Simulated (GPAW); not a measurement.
Two runs on AlHO2 (Pmn2_1).

```xyz
8
Lattice="2.8320 0.0000 0.0000 0.0000 4.2242 0.0000 0.0000 0.0000 4.7125" Properties=species:S:1:pos:R:3 pbc="T T T"
Al    0.0000    3.0629    0.0000
Al    1.4160    1.1612    2.3562
H     0.0000    3.3802    2.2780
H     1.4160    0.8440    4.6342
O     0.0000    2.1176    3.0914
O     1.4160    2.1066    0.7351
O     0.0000    0.0034    1.6635
O     1.4160    4.2208    4.0197
```

The cell and positions come from the Crystallography Open Database and are kept as given unless a step says otherwise.

The first (GPAW, G0W0 on LDA, PAW, 4×2×2 mesh, 88 bands, screening to 78 eV, Godby-Needs plasmon pole) moved the gap on the mesh from 5.97 eV to 8.39 eV.

What gap does the second give (GPAW, one-shot Hartree-Fock on LDA, PAW, 4×2×2 mesh, static)?

16.85 eV, that is +8.46 eV from the first. Without screening, exchange opens the gap far too much.

The 4×2×2 mesh is coarse for this cell, which bears on the long-range parts of exchange and screening.

Wall times in the study that this comes from, which may hold more runs than are used here (GPAW, AlHO2, 8 atoms, cutoff 600 eV), all on 4 MPI ranks of Arm Neoverse V1, shared host:

| run | level | k-mesh | bands | screening cutoff | frequencies | wall time |
| --- | --- | --- | --- | --- | --- | --- |
| SCF | LDA | 8×6×6 | – | – | – | 27 s |
| states at fixed density | LDA | 4×2×2 | 199 | – | – | 31 s |
| G0W0 | LDA | 4×2×2 | 88 | 78 eV | plasmon pole | 14 s |
| hybrid levels | Hartree-Fock on LDA | 4×2×2 | – | – | – | 2.9 s |

Each time is that of one step. Some steps read the files of earlier runs, which need not all be listed here.

[Paths, hosts, dates, memory and timing lines, banners, echoed tables and standing remarks are left out of the program output.]

[Logs are printed without paths, hosts, clocks, repeated set-up lines and the standing remarks that a program may print on its own settings, such as how far it seeks lower states.]

[Runs of the session that timed out or met a known fault of the program may be left out.]

[Hosts, paths, dates, database ids (printed as entryN), source tags and the programs' standing remarks are cut or masked in the printed files.]
